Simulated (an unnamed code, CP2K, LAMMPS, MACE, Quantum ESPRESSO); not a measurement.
# Glassy 85GeO2-15Li2O (mol %) (78 atoms) under volume change, by several methods

Aim: pressure against volume for glassy 85GeO2-15Li2O (mol %) (78 atoms), with plane waves as the reference.

Results are calculated, not measured.

### 1. The structure

The cell holds 78 atoms (22 Ge, 8 Li and 48 O), with edges of 10.22, 10.22 and 10.22 Å. Recipe: 78 atoms (22 Ge, 8 Li, 48 O) placed at random at 3.6 g/cm³, melted at 4000 K for 10 ps at fixed volume with the Morse and Coulomb pair potential with partial charges (Pedone, Malavasi, Menziani, Cormack and Segre, J. Phys. Chem. B 110, 11780 (2006)). Quenched from 4000 K to 300 K at 100 K/ps and fixed volume, held 10 ps at zero pressure. Then the atoms were relaxed with MACE MPA-0 medium in the fixed cell. Then the atoms were relaxed with CP2K double zeta, PBE.

Bonds by pair of elements; cutoffs follow the first minimum of g(r), held within bounds set by covalent radii, and pairs that aren't listed don't count as bonded:

```
pair A-B  cutoff (Å)  bonds  mean length (Å)  spread (Å)  shortest (Å)  B about A  A about B
    O-Ge        2.27     95             1.82       0.084          1.71       1.98       4.32
    O-Li        2.48     31             2.02       0.116          1.85      0.646       3.88
```

### 2. The reference input

Quantum ESPRESSO 7.5: Kohn-Sham DFT, PBE, SSSP efficiency 1.3.0 pseudopotentials, plane waves. Its input, pw.in, for the unchanged cell:

```
&control
  calculation = 'scf'
  pseudo_dir = './pseudo'
  outdir = './tmp'
  disk_io = 'none'
  tprnfor = .true.
  tstress = .true.
/
&system
  ibrav = 0
  nat = 78
  ntyp = 3
  ecutwfc = 60
  ecutrho = 480
  nosym = .true.
  occupations = 'smearing'
  smearing = 'fd'
  degauss = 0.003675
/
&electrons
  conv_thr = 3.9e-07
  electron_maxstep = 100
  mixing_beta = 0.4
  mixing_mode = 'plain'
  diagonalization = 'david'
/
ATOMIC_SPECIES
Ge 72.630 Ge.upf
Li 6.940 Li.upf
O 15.999 O.upf
CELL_PARAMETERS angstrom
10.21800 0.00000 0.00000
0.00000 10.21800 0.00000
0.00000 0.00000 10.21800
ATOMIC_POSITIONS crystal
Ge 0.95366 0.63366 0.73898
Ge 0.66463 0.80442 0.08005
Ge 0.38197 0.41702 0.44060
Ge 0.08121 0.42971 0.54995
[... 72 atom lines left out ...]
O 0.92541 0.49210 0.83171
O 0.30610 0.94468 0.22168
K_POINTS gamma
```

```console
$ OMP_NUM_THREADS=1 mpirun -np 4 pw.x -in pw.in > output.txt
```

Run time: 2.7 min. Hardware: 4 MPI ranks of Arm Neoverse V2, shared host; peak memory 3.4 GiB; 11 min of CPU time.

It converged with an r.m.s. force component of 0.069 eV/Å and a pressure of -3.2 GPa.

### 3. The levels

Every level solves the same cells as single points. CPU time is summed over a level's finished runs, on a host shared with the other runs, so it is rough; the force column is the median over cells of the r.m.s. difference of force components from the reference.

| level | basis or training data | k-points | runs finished | CPU time | peak memory (GiB) | force difference (meV/Å) |
| --- | --- | --- | --- | --- | --- | --- |
| QE, PBE | plane waves, SSSP efficiency, 60/480 Ry | Γ | 5 of 5 | 55 min | 3.6 | reference |
| MACE MPA-0 medium | trained on PBE(+U) plane-wave data | - | 5 of 5 | - | - | 62 |

The reference's own r.m.s. force component runs from 65 to 71 meV/Å over these cells.

### 4. Pressure against volume

The cell is scaled evenly, and at each volume CP2K double zeta, PBE relaxes the atoms again before the single points. The unchanged volume is 13.677 Å³ an atom. Pressures in GPa:

| level | -6 % | -3 % | 0 | +3 % | +6 % |
| --- | --- | --- | --- | --- | --- |
| QE, PBE | -0.04 | -1.60 | -3.18 | -4.50 | -5.50 |
| MACE MPA-0 medium | 0.33 | -1.29 | -2.91 | -4.26 | -5.25 |

Energy less that of the unchanged cell at the same level, in meV an atom:

| level | -6 % | -3 % | +3 % | +6 % |
| --- | --- | --- | --- | --- |
| QE, PBE | -3.11 | -3.75 | 7.51 | 17.17 |
| MACE MPA-0 medium | -2.82 | -3.51 | 6.82 | 16.39 |

### 5. Moduli

From the three volumes nearest the unchanged one: B from the slope of pressure against ln V and from the curvature of the energy, the pressure that the slope of the energy implies, and the volume change at which the printed pressure crosses zero (a dash if it doesn't within the range).

```csv
level,B from pressures (GPa),B from energies (GPa),printed pressure (GPa),pressure from energies (GPa),zero pressure at (%)
"QE, PBE",48.3,49.0,-3.18,-2.20,-
MACE MPA-0 medium,49.5,43.2,-2.91,-2.02,-5.4
```

As a check by hand on the reference: from -3 to +3 % the pressure falls by 2.90 GPa while ln V grows by 0.0600, a ratio of 48.3 GPa.

Gap between the highest filled and the lowest empty level on the runs' k-points, in eV:

```
  level  -6 %  -3 %     0  +3 %  +6 %
QE, PBE  2.17  2.08  1.99  1.84  1.70
```

### 6. Findings

The plane-wave reference (PBE) gives a bulk modulus of 48.3 GPa from its pressures, at a volume where its pressure is -3.18 GPa, and the pressure stays negative over the whole range. Learned potentials: MACE MPA-0 medium 49.5 GPa (+2 %); its pressure lies +0.26 GPa from the reference's. Moduli from the energies run from 43 to 49 GPa and part from those from pressures by as much as -13 % (MACE MPA-0 medium); they rest on small differences of energy, and for levels other than CP2K double zeta, PBE they hold the work of leftover forces.

The reference's gap falls as the cell grows, from 2.17 eV at -6 % to 1.70 eV at +6 %.

**Limits.** The atoms follow CP2K double zeta, PBE, not each level's own minimum, so these moduli only approach relaxed ones and hang on that choice. Three points at finite strain give rough moduli, at the given volume rather than at zero pressure. Pressures at a fixed plane-wave cutoff or in a small atom-centred basis hold some basis error. The quench rate of 100 K/ps is many orders above laboratory rates, so the cell is likely richer in defects and strain than a real sample. The reference samples only Γ, in a cell whose shortest periodic width is 10 Å. The reference isn't exact: its cutoffs and mesh weren't converged further here. Spin–orbit coupling is left out. Where levels are smeared, the DFT runs use Fermi–Dirac occupations at 580 K (0.05 eV), and energies are free energies.

[Logs are printed without paths, hosts, clocks, repeated set-up lines and the standing remarks that a program may print on its own settings, such as how far it seeks lower states.]

[Hosts, paths, dates, database ids (printed as entryN), source tags and the programs' standing remarks are cut or masked in the printed files.]
